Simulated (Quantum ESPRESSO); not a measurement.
# The valence band of H5C3 as photoemission sees it, part 4 of 15

Aim: the valence spectrum of H5C3 from He I to hard X-rays, and which orbitals make each feature.

Quantum ESPRESSO 7.5; DFT, LDA, plane waves, ultrasoft GBRV pseudopotentials, scalar-relativistic (the session's first sound run).

So far. Step 2 (The base run: self-consistent run): At this level the gap is 4.29 eV on the k-mesh of the self-consistent run, which can miss the band edges.

## Step 4: Projected DOS and spectra (continued)

The intensity has structure finer than the step of the table below, so its rows give means over 0.5 eV, whole bins alone (the curve runs from -15.6 to 1.43 eV). Peaks (eV: height): C K -6.67: 47.7, -4.37: 87.8, -1.87: 99.5, -0.27: 51.8; C K, E along x -9.47: 37.2, -6.67: 50.4, -4.37: 113, -1.87: 131; C K, E along y -9.17: 30.9, -6.67: 56.6, -4.17: 114, -1.67: 136; C K, E along z -4.97: 96.4, -3.57: 82.9, -2.07: 98.4, -0.27: 147.

Shapes are the site's partial DOS without matrix elements, which overweights lines from ligand s bands. Table of intensity by emission energy less the core level's binding energy, zero at the valence-band maximum; means over each step; values in % of the unpolarised maximum:

```
emission energy less the core level's binding energy (eV)   C K  C K, E along x  C K, E along y  C K, E along z
                                                    -15.0  3.78            5.24            5.10            1.01
                                                    -14.5  2.19            3.09            2.90           0.574
                                                    -14.0  1.88            2.79            2.44           0.420
                                                    -13.5  3.19            5.01            4.09           0.484
                                                    -13.0  8.71            14.0            11.3           0.865
                                                    -12.5  12.1            18.3            16.7            1.18
                                                    -12.0  5.12            7.45            7.18           0.747
                                                    -11.5  2.55            3.66            3.35           0.633
                                                    -11.0  2.28            3.26            2.84           0.732
                                                    -10.5  3.26            4.83            3.96            1.00
                                                    -10.0  8.41            13.4            10.1            1.77
                                                     -9.5  21.6            33.7            26.2            4.80
                                                     -9.0  22.0            28.4            27.7            9.86
                                                     -8.5  9.27            11.2            11.4            5.19
                                                     -8.0  6.17            6.71            7.20            4.61
                                                     -7.5  14.3            13.4            16.2            13.2
                                                     -7.0  37.0            36.2            41.2            33.6
                                                     -6.5  38.0            41.4            45.4            27.2
                                                     -6.0  14.8            15.3            15.4            13.8
                                                     -5.5  27.7            23.0            19.9            40.3
                                                     -5.0  57.7            46.1            38.1            88.9
                                                     -4.5  80.0            95.9            82.6            61.5
                                                     -4.0  82.7            84.4             111            52.6
                                                     -3.5  74.4            70.7            75.3            77.3
                                                     -3.0  24.6            22.1            21.2            30.7
                                                     -2.5  25.4            23.9            13.9            38.5
                                                     -2.0  86.2             106            70.9            81.7
                                                     -1.5  48.0            42.3            80.5            20.9
                                                     -1.0  7.97            5.12            7.64            11.1
                                                     -0.5  36.4            3.24            4.51             101
                                                      0.0  30.8            2.41            3.01            87.1
                                                      0.5  2.49            1.04            1.11            5.34
                                                      1.0  1.10           0.762           0.793            1.73
```

Window up to 13.9 eV. Shell moments, by row:

| element | shell | occupied states an atom | centre of occupied part (eV) | rms width of occupied part (eV) | centre up to the window's top (eV) | rms width up to the window's top (eV) |
| --- | --- | --- | --- | --- | --- | --- |
| C | 2s | 0.9696 | -11.63 | 2.99 | -3.939 | 10.61 |
| C | 2p | 3.282 | -4.666 | 3.139 | 0.00724 | 7.29 |
| H | 1s | 0.8169 | -5.695 | 3.898 | 1.791 | 8.084 |

Shapes are the site's partial DOS without matrix elements, which overweights lines from ligand s bands. Emission peaks, by row:

```
          line  energy (eV)  height (%)
           C K       -12.64       13.95
           C K       -9.145       24.65
           C K       -6.695       47.86
           C K       -4.345       88.25
           C K       -3.745        88.2
           C K       -1.895         100
           C K      -0.2449       51.83
C K, E along x       -12.64       21.59
C K, E along x       -9.445       37.47
C K, E along x       -6.645       50.64
C K, E along x       -4.395       113.1
C K, E along x       -3.695       85.54
C K, E along x       -1.895       133.9
C K, E along y       -12.59        19.1
C K, E along y       -9.095       31.02
C K, E along y       -6.645       56.67
C K, E along y       -4.195       113.8
C K, E along y       -1.695       136.7
C K, E along z       -8.995       11.16
C K, E along z       -6.795       38.45
C K, E along z       -4.945       96.88
C K, E along z       -3.545       83.23
C K, E along z       -2.095       99.38
C K, E along z      -0.2449       147.7
```

The spectra weight each projected shell by its atomic cross section (Dirac–Hartree–Slater) and angular factor, for linear light with the analyser at 30° from the polarisation. Broadening, on top of any smearing of the DOS itself: a Gaussian of 0.6 eV and a Lorentzian of 0.05 eV plus 0.05 times the binding energy (full widths). Curves are cut 10 eV under the photon energy, above any shell that the free atom's threshold puts out of reach, or at the lower edge of the window: 11.2 eV at 21.2 eV, 15.6 eV at 40.8 eV, 15.6 eV at 1486.7 eV, 15.6 eV at 5950 eV and 15.6 eV at 8047.8 eV. Dipole terms alone, which is rough above 3 keV; no background, satellites or final-state effects.

How the area divides among the shells (%):

| shell | 21.2 eV | 40.8 eV | 1486.7 eV | 5950 eV | 8047.8 eV |
| --- | --- | --- | --- | --- | --- |
| C 2s | 2.1 | 15.3 | 92.9 | 97.9 | 98.3 |
| C 2p | 74.1 | 72.8 | 5.7 | 1.3 | 1.0 |
| H 1s | 23.8 | 12.0 | 1.3 | 0.8 | 0.7 |

Cross sections used, in Mb an electron:

```csv
shell,21.2 eV,40.8 eV,1486.7 eV,5950 eV,8047.8 eV
C 2s,0.58,0.56,3.1e-4,5.1e-6,2.0e-6
C 2p,2.7,0.84,9.8e-6,4.0e-8,1.2e-8
H 1s,1.9,0.29,3.0e-6,2.7e-8,9.6e-9
```

Measured cost of this study's runs, whether or not they are used above (LDA, H5C3, 32 atoms, k-mesh 6×6×4, cutoff 544.2 eV), all on 4 MPI ranks of Arm Neoverse V1, shared host:

| program | run | wall time |
| --- | --- | --- |
| Quantum ESPRESSO's pw.x | SCF | 3.8 min |
| Quantum ESPRESSO's projwfc.x | projections | 13 s |

Each time is that of one step. Some steps read the files of earlier runs, which need not all be listed here.

(Continued in part 5 of 15.)

[Logs are printed without paths, hosts, clocks, repeated set-up lines and the standing remarks that a program may print on its own settings, such as how far it seeks lower states.]

[Hosts, paths, dates, database ids (printed as entryN), source tags and the programs' standing remarks are cut or masked in the printed files.]

[Maps of the electrostatic potential energy from the unnamed code leave out the sawtooth potential of an applied field or a dipole correction, so their vacuum need not be flat; work functions include it.]

[Peak lists hold at most the 14 tallest peaks of each spectrum; further lines can be left out.]
